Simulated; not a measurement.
# Te2Pt (P-3m1): electron–phonon coupling and resistivity, part 3 of 4

How good a conductor is Te2Pt (P-3m1) when only phonons scatter, and how much computing does the answer need?

DFT PBE, scalar-relativistic, plane waves, PAW; PAW set soft_1.

So far. Step 4 (Relaxing tightly for phonons): The largest force is now 2.8e-4 eV/Å and the largest stress component 0.0036 GPa, small enough for phonons. Step 5 (Phonons: q 2×2×2, k 4×4×4): Among the solved wavevectors the lowest mode, translations apart, is 30.7 cm⁻¹, so these are real on this k mesh. The relaxed cell has a = 4.092, c = 5.354 Å (conventional setting).

## (6) Coupling and resistivity: q 2×2×2, k 4×4×4, scattering 8×8×8

The cheapest meshes give a first estimate and the cost of a run.

input.yaml

```yaml
crystal:
  lattice:
    - [4.0915265397, 0.0, 0.0]
    - [-2.0457632698, 3.5433659236, 0.0]
    - [0.0, 0.0, 5.3537283648]
  atoms:
    - { symbol: Te, position: [0.3333333333, 0.6666666667, 0.2542328033] }
    - { symbol: Te, position: [0.6666666667, 0.3333333333, 0.7457671967] }
    - { symbol: Pt, position: [0.0, 0.0, 0.0] }
kpoints:
  mp_grid: { grid: [4, 4, 4] }
hamiltonian:
  xc: pbe
  pseudopotentials: { kind: paw, paw: { folder: soft_1 } }
scf:
  occupations: { method: methfessel_paxton, width: 0.2 }
output:
  eigenvalues: true
phonons:
  method: dfpt
  qmesh: [2, 2, 2]
  temperatures: { t_max: 1000, t_step: 50 }
  qpath:
    path:
      - [[0.0, 0.0, 0.0], [0.5, 0.0, 0.0], [0.33333333, 0.33333333, 0.0], [0.0, 0.0, 0.0], [0.0, 0.0, 0.5], [0.5, 0.0, 0.5], [0.33333333, 0.33333333, 0.5], [0.0, 0.0, 0.5]]
      - [[0.5, 0.0, 0.5], [0.5, 0.0, 0.0]]
      - [[0.33333333, 0.33333333, 0.5], [0.33333333, 0.33333333, 0.0]]
    npoints: 10
  electrical_resistivity:
    mesh: [8, 8, 8]
    temperatures: [20.0, 50.0, 77.0, 100.0, 150.0, 200.0, 300.0, 400.0, 600.0, 800.0]
  superconductivity: { mesh: [8, 8, 8], eliashberg_equations: false }
  electron_occupations: "off"
```

The run is started by

```console
$ dft run input.yaml --threads 4 --pin off --max-ram 12288MiB --backend cpu --events-out ev --progress --plain --runs-dir out
```

Numbers of over 12 decimals in the logs are rounded to 6 here.

The log of the run:

```text
[...]
Crystal: 3 atoms, lattice volume = 77.617 Å³
Basis set: ecut = 420 eV, 1553 PW (Γ), exchange–correlation on 60×60×72 points (8 copies of the dense FFT grid, shifted against one another)
Bands: 30, of which v1, the nominal top of the filled ones, is band 25 counted from 1 (24 counted from 0)
Symmetry: 12 space group operations
k-points: 13 of 64
[...]
SCF iter   1: F=—  HF=-26486.986106 eV  |F-HF|=—  |Δ(HF+E_count)|=         —  Δρ=7.68e-2  dr2=6.21e0  ethr=3.10e-3  ⟨swp⟩=7.2  Hψ=1759  notcnv=0
[...]
SCF iter  11: F=-26486.007667 eV  HF=-26486.007667 eV  |F-HF|=7.28e-12  |Δ(HF+E_count)|=  6.18e-11  S|Δr|=    0.00e0  Δρ=7.13e-8  dr2=4.77e-12  ethr=1.00e-12  ⟨swp⟩=9.1  Hψ=2159  notcnv=0
SCF 1 converged in 11 iterations: F = -26486.007667 eV  dr2 = 4.77e-12
[...]
SCF iter   7: F=-26486.007667 eV  HF=-26486.007667 eV  |F-HF|=0.00e0  |Δ(HF+E_count)|=  3.27e-11  S|Δr|=    0.00e0  Δρ=8.31e-8  dr2=2.19e-12  ethr=1.00e-12  ⟨swp⟩=3.5  Hψ=1316  notcnv=0
SCF 2 converged in 7 iterations: F = -26486.007667 eV  dr2 = 2.19e-12
[...]
SCF iter   1: F=—  HF=-26486.986106 eV  |F-HF|=—  |Δ(HF+E_count)|=         —  Δρ=7.68e-2  dr2=6.21e0  ethr=3.10e-3  ⟨swp⟩=7.2  Hψ=1759  notcnv=0
[...]
SCF iter  11: F=-26486.007667 eV  HF=-26486.007667 eV  |F-HF|=7.28e-12  |Δ(HF+E_count)|=  6.18e-11  S|Δr|=    0.00e0  Δρ=7.05e-8  dr2=4.74e-12  ethr=1.00e-12  ⟨swp⟩=2.2  Hψ=977  notcnv=0
SCF 3 converged in 11 iterations: F = -26486.007667 eV  dr2 = 4.74e-12
[...]
SCF converged after 11 iterations
[...]
Free energy (F): -26486.007667 eV
[...]
Internal energy: -26486.008284 eV  (E = F + TS)
E sigma→0 (E₀):  -26486.007821 eV
Entropy (-TS):   0.000617 eV (0.206 meV/atom)
Fermi energy:    12.765290 eV
[...]
--- Band table (eV; the first three rows and the last of 13) ---
  k-point 0: bands = [... 21 lower, 10.1494, 12.2233, 12.2233, 13.7616, 13.7616, 14.0141, 15.5905, 16.6517, ... 1 higher]
  k-point 1: bands = [... 21 lower, 10.2181, 11.8925, 11.8925, 12.6794, 14.2780, 14.2780, 16.0642, 17.5602, ... 1 higher]
  k-point 2: bands = [... 21 lower, 10.5119, 11.2027, 11.6410, 11.6410, 14.7912, 14.7912, 16.8521, 17.8452, ... 1 higher]
  k-point 12: bands = [... 21 lower, 9.4674, 9.9615, 10.1057, 10.6018, 14.4106, 14.5933, 17.5118, 18.4710, ... 1 higher]
[...]
ASR residual: 9.321e-5 → 0.000e0 eV/Å²; symmetrization residual: 1.022e-6 eV/Å²
  ASR residual per site (eV/Å²): 1.74e-5 1.74e-5 9.32e-5
  Γ frequencies (cm⁻¹): 0.00 0.00 0.00 101.64 101.64 141.82 154.01 159.25 159.25
--- Phonons (arbitrary-q DFPT): 4 irreducible q on the 2×2×2 mesh ---
[...]
interpolated dispersion: 93 rows × 9 modes
[...]
--- Electrical resistivity: potentials and phonons of a 2×2×2 supercell ---
  scattering by harmonic phonons alone, with no dipole-dipole term; scattering by other electrons, impurities, surfaces and spin disorder is left out, and so is spin–orbit coupling
  the resistivity is that of a variational response, whose dependence on the energy is improved iteratively
  at the Fermi level of each mesh (of a tensor a third of its trace):
           mesh   spin    states/(eV spin)  plasma energy (eV)         λ      λ_tr    ħω_log (meV)
          8×8×8                     0.5302              3.8776    0.3015    0.3170          10.159
          4×4×4                     0.4029              3.2932    0.2348    0.2330          10.585
  resistivity on the deck's mesh, µΩ·cm:
     T (K)       trace/3  mesh converged            xx            yy            zz    lowest order   relaxation time
     20.00     2.0365e-1              no     2.0069e-1     2.0069e-1     2.0958e-1       2.9233e-1         2.2630e-1
     50.00      2.0945e0              no      2.0899e0      2.0899e0      2.1038e0        2.4036e0          2.1192e0
     77.00      4.6529e0              no      4.6209e0      4.6209e0      4.7170e0        4.9820e0          4.6302e0
    100.00      6.8736e0              no      6.8056e0      6.8056e0      7.0096e0        7.1992e0          6.8077e0
    150.00      1.1483e1              no      1.1330e1      1.1330e1      1.1790e1        1.1878e1          1.1334e1
    200.00      1.5873e1              no      1.5626e1      1.5626e1      1.6365e1        1.6421e1          1.5650e1
    300.00      2.4330e1              no      2.3860e1      2.3860e1      2.5270e1        2.5341e1          2.3971e1
    400.00      3.2570e1              no      3.1819e1      3.1819e1      3.4070e1        3.4198e1          3.2083e1
    600.00      4.8584e1              no      4.7125e1      4.7125e1      5.1503e1        5.1799e1          4.7872e1
    800.00      6.3877e1              no      6.1566e1      6.1566e1      6.8499e1        6.9089e1          6.2988e1
  mean free path at 20 K (of a tensor a third of its trace): 1485 nm by what each carries, 1141 by the Fermi surface alone
  Hall coefficient in a weak field at 20 K (a third of the trace): -7.911e-10 m³/C (how far it moves between the two finest meshes is not known); by each state's relaxation time: -1.030e-9 m³/C; by a constant relaxation time: -7.622e-10 m³/C
[...]
the resistivity times a path that all electrons share, by the Fermi surface of the deck's mesh alone (a third of the trace): 2.323e-15 Ω·m²
  not converged in the mesh (λ; λ_tr; the resistivity at 20 K by 44.06 %; the resistivity at 50 K by 28.49 %; the resistivity at 77 K by 26.52 %; the resistivity at 100 K by 25.91 %; the resistivity at 150 K by 25.54 %; the resistivity at 200 K by 25.56 %; the resistivity at 300 K by 25.85 %; the resistivity at 400 K by 26.15 %; the resistivity at 600 K by 26.54 %; the resistivity at 800 K by 26.86 %): between neighb [...]
  vibrations of 8 cells: unjudged by the run; compare a larger repeat
  the changes of the potential over all sites missed a rigid shift's by 0.00 % (the site terms' by 0.01 %)
  between the force constants' wavevectors the phonons are obtained by Fourier interpolation alone: phonons.electron_occupations is off
--- Superconductivity: potentials and phonons of a 2×2×2 supercell ---
  pairing by harmonic phonons, in the closed forms alone; spin fluctuations are left out, and so is spin–orbit coupling
           mesh         λ    ħω_log (meV)  μ* declared at (meV)
          8×8×8    0.3015          10.159               12.796
          4×4×4    0.2348          10.585               12.719
  λ by the species' shares of the modes' patterns: Te 0.2014, Pt 0.1001
  transition temperature on the deck's mesh (K), isotropic and anisotropic, restricted to the Fermi surface (FSR) and over the full bandwidth (FBW), and the last with the density of states resolved in a narrower window:
        μ*   McMillan   Allen–Dynes      iso. FSR      iso. FBW    aniso. FSR    aniso. FBW  narrow window
      0.08      0.140         0.142             -             -             -             -              -
      0.10      0.060         0.060             -             -             -             -              -
      0.12      0.020         0.020             -             -             -             -              -
      0.13      0.010         0.010             -             -             -             -              -
      0.14      0.004         0.004             -             -             -             -              -
      0.16      0.001         0.001             -             -             -             -              -
      0.20      0.000         0.000             -             -             -             -              -
  not judged without the Eliashberg equations: between neighbouring meshes, the two finest first, λ moves by 22.12 %
  vibrations of 8 cells: unjudged by the run; compare a larger repeat
[...]
```

Elapsed: 54 s, on 4 threads of Arm Neoverse V2, shared host; peak memory 0.82 GiB.

This step gave:

```
resistivity at 300 K                 : 24.33 μΩ cm, mean of the axes
coupling constant λ                  : 0.3015
density of states at the Fermi level : 0.5302 states/eV a spin and cell
log mean phonon energy ħω_log        : 10.16 meV
transport coupling constant λ_tr     : 0.3189, 0.3189, 0.313 (xx, yy, zz)
Drude plasma energy                  : 3.917, 3.917, 3.798 eV (xx, yy, zz)
resistivity times mean free path     : 22.97, 22.97, 23.74 × 10⁻¹⁶ Ω m² (xx, yy, zz)
second-moment phonon energy ħω₂      : 12.80 meV
```

The Eliashberg function α²F has structure finer than the step of the table below, so its rows give means over 0.5 meV, whole bins alone (the curve runs from 0.08 to 20.5 meV). Peaks (meV: height): α²F 8.12: 0.107, 12.30: 0.174, 13.75: 0.357, 16.97: 0.476, 18.42: 0.386, 18.90: 0.265, 19.86: 0.417; α²F tr 8.12: 0.109, 12.30: 0.196, 13.75: 0.366, 16.97: 0.535, 18.42: 0.428, 18.90: 0.294, 19.86: 0.47.

Eliashberg function α²F against phonon energy; means over each step:

| phonon energy (meV) | α²F | α²F tr |
| --- | --- | --- |
| 0.5 | 5.9e-5 | 5.9e-5 |
| 1.0 | 6.0e-4 | 6.0e-4 |
| 1.5 | 0.00379 | 0.00372 |
| 2.0 | 0.00716 | 0.00695 |
| 2.5 | 0.00985 | 0.00961 |
| 3.0 | 0.0127 | 0.0125 |
| 3.5 | 0.0159 | 0.0156 |
| 4.0 | 0.0205 | 0.0202 |
| 4.5 | 0.0266 | 0.0272 |
| 5.0 | 0.0350 | 0.0384 |
| 5.5 | 0.0430 | 0.0496 |
| 6.0 | 0.0431 | 0.0488 |
| 6.5 | 0.0500 | 0.0562 |
| 7.0 | 0.0606 | 0.0663 |
| 7.5 | 0.0773 | 0.0806 |
| 8.0 | 0.102 | 0.103 |
| 8.5 | 0.0963 | 0.0994 |
| 9.0 | 0.0767 | 0.0781 |
| 9.5 | 0.0496 | 0.0475 |
| 10.0 | 0.0474 | 0.0432 |
| 10.5 | 0.0510 | 0.0454 |
| 11.0 | 0.0535 | 0.0505 |
| 11.5 | 0.0556 | 0.0568 |
| 12.0 | 0.0998 | 0.108 |
| 12.5 | 0.135 | 0.144 |
| 13.0 | 0.180 | 0.182 |
| 13.5 | 0.312 | 0.318 |
| 14.0 | 0.232 | 0.240 |
| 14.5 | 0.142 | 0.145 |
| 15.0 | 0.108 | 0.107 |
| 15.5 | 0.0781 | 0.0838 |
| 16.0 | 0.0146 | 0.0187 |
| 16.5 | 0.00358 | 0.00424 |
| 17.0 | 0.253 | 0.285 |
| 17.5 | 0.102 | 0.105 |
| 18.0 | 0.0219 | 0.0238 |
| 18.5 | 0.246 | 0.270 |
| 19.0 | 0.221 | 0.239 |
| 19.5 | 0.156 | 0.170 |
| 20.0 | 0.262 | 0.309 |

Resistivity, by row:

| T (K) | ρ_xx (μΩ cm) | ρ_yy | ρ_zz | ρ by Ziman's lowest order, mean | ρ by relaxation times, mean | within 2 % of the coarser mesh |
| --- | --- | --- | --- | --- | --- | --- |
| 20 | 0.2007 | 0.2007 | 0.2096 | 0.2923 | 0.2263 | no |
| 50 | 2.09 | 2.09 | 2.104 | 2.404 | 2.119 | no |
| 77 | 4.621 | 4.621 | 4.717 | 4.982 | 4.63 | no |
| 100 | 6.806 | 6.806 | 7.01 | 7.199 | 6.808 | no |
| 150 | 11.33 | 11.33 | 11.79 | 11.88 | 11.33 | no |
| 200 | 15.63 | 15.63 | 16.37 | 16.42 | 15.65 | no |
| 300 | 23.86 | 23.86 | 25.27 | 25.34 | 23.97 | no |
| 400 | 31.82 | 31.82 | 34.07 | 34.2 | 32.08 | no |
| 600 | 47.12 | 47.12 | 51.5 | 51.8 | 47.87 | no |
| 800 | 61.57 | 61.57 | 68.5 | 69.09 | 62.99 | no |

Some states were left unconverged by the eigensolver. By its own test the run is not converged in the mesh. λ = 0.301 and 24.3 μΩ cm at 300 K. The run's own test puts 26 % between its two finest meshes on the component of the resistivity at 300 K that moves most, so it is not converged. By the run's own test λ moves by 22 % between its two finest scattering meshes.

## (7) Electron–phonon run: q 3×3×2, k 6×6×4, scattering 12×12×8

The next rung changes the q mesh, which sets the reach of the force constants and couplings; the k mesh of the density and its response; the scattering mesh, which samples the Fermi surface; the phonon self-energy between the q points, now taken in.

Edit input.yaml of step 6 so:

```diff
@@ -10,3 +10,3 @@
 kpoints:
-  mp_grid: { grid: [4, 4, 4] }
+  mp_grid: { grid: [6, 6, 4] }
 hamiltonian:
@@ -20,3 +20,3 @@
   method: dfpt
-  qmesh: [2, 2, 2]
+  qmesh: [3, 3, 2]
   temperatures: { t_max: 1000, t_step: 50 }
@@ -29,5 +29,4 @@
   electrical_resistivity:
-    mesh: [8, 8, 8]
+    mesh: [12, 12, 8]
     temperatures: [20.0, 50.0, 77.0, 100.0, 150.0, 200.0, 300.0, 400.0, 600.0, 800.0]
-  superconductivity: { mesh: [8, 8, 8], eliashberg_equations: false }
-  electron_occupations: "off"
+  superconductivity: { mesh: [12, 12, 8] }
```

The log of the run:

```text
[...]
Crystal: 3 atoms, lattice volume = 77.617 Å³
Basis set: ecut = 420 eV, 1553 PW (Γ), exchange–correlation on 60×60×72 points (8 copies of the dense FFT grid, shifted against one another)
Bands: 30, of which v1, the nominal top of the filled ones, is band 25 counted from 1 (24 counted from 0)
Symmetry: 12 space group operations
k-points: 24 of 144
[...]
gaps at the Fermi level over the full bandwidth under μ* = 0.1, 0.056 K: 0.019 to 0.051 meV
  not converged in the mesh (λ): between neighbouring meshes, the two finest first, λ moves by 25.50 % and the anisotropic transition temperature over the full bandwidth at μ* = 0.13 by nothing (neither mesh has one); converged means that the two finest part by at most 2.00 % and 5.00 %
  vibrations of 18 cells: unjudged by the run; compare a larger repeat
[...]
[key lines of the parts left out:]
SCF converged after 11 iterations
Free energy (F): -26485.985076 eV
Fermi energy:    12.732779 eV
```

The job ended after 8.4 min (4 threads; peak memory 4.9 GiB; 33 min of CPU time).

Numbers from this step:

```yaml
zero_point_energy: 0.06480 eV/cell
highest_frequency_solved_or_plainly_interpolated: 165.1 cm⁻¹
debye_temperature_second_moment: 228 K
resistivity_at_300_k: 22.99 μΩ cm, mean of the axes
coupling_constant_lambda: 0.3487
density_of_states_at_the_fermi_level: 0.6323 states/eV a spin and cell
log_mean_phonon_energy_omega_log: 10.98 meV
transport_coupling_constant_lambda_tr: 0.3705, 0.3705, 0.3607 (xx, yy, zz)
drude_plasma_energy: 4.311, 4.311, 4.102 eV (xx, yy, zz)
resistivity_times_mean_free_path: 18.84, 18.84, 20.3 × 10⁻¹⁶ Ω m² (xx, yy, zz)
second_moment_phonon_energy_omega: 12.94 meV
```

The Eliashberg function α²F has structure finer than the step of the table below, so its rows give means over 1 meV, whole bins alone (the curve runs from 0.08 to 20.4 meV). Peaks (meV: height): α²F 13.4: 0.449, 15.0: 0.241, 17.5: 0.357, 18.5: 0.353, 19.8: 0.286; α²F tr 11.9: 0.273, 13.4: 0.429, 15.0: 0.230, 17.5: 0.401, 18.5: 0.404, 19.8: 0.341.

The Eliashberg function α²F by phonon energy; means over each step:

| phonon energy (meV) | α²F | α²F tr |
| --- | --- | --- |
| 1 | 2.8e-4 | 2.8e-4 |
| 2 | 0.00284 | 0.00290 |
| 3 | 0.00818 | 0.00871 |
| 4 | 0.0235 | 0.0277 |
| 5 | 0.0354 | 0.0419 |
| 6 | 0.0421 | 0.0466 |
| 7 | 0.0561 | 0.0597 |
| 8 | 0.0896 | 0.0919 |
| 9 | 0.0954 | 0.0980 |
| 10 | 0.0756 | 0.0704 |
| 11 | 0.0975 | 0.0921 |
| 12 | 0.184 | 0.205 |
| 13 | 0.290 | 0.268 |
| 14 | 0.259 | 0.266 |
| 15 | 0.153 | 0.153 |
| 16 | 0.00332 | 0.00315 |
| 17 | 0.101 | 0.112 |
| 18 | 0.192 | 0.215 |
| 19 | 0.246 | 0.274 |

Some states were left unconverged by the eigensolver. By its own test the run is not converged in the mesh. λ = 0.349 and 23.0 μΩ cm at 300 K, against 0.301 and 24.3 in the run with q 2×2×2, k 4×4×4, scattering 8×8×8 (+15.7 % and -5.5 %). The run's own test puts 45 % between its two finest meshes on the component of the resistivity at 300 K that moves most, more than that change. By the run's own test λ moves by 26 % between its two finest scattering meshes.

[end of part 3 of 4]

[Logs are printed without paths, hosts, clocks, repeated set-up lines and the standing remarks that a program may print on its own settings, such as how far it seeks lower states.]

[Hosts, paths, dates, database ids (printed as entryN), source tags and the programs' standing remarks are cut or masked in the printed files.]
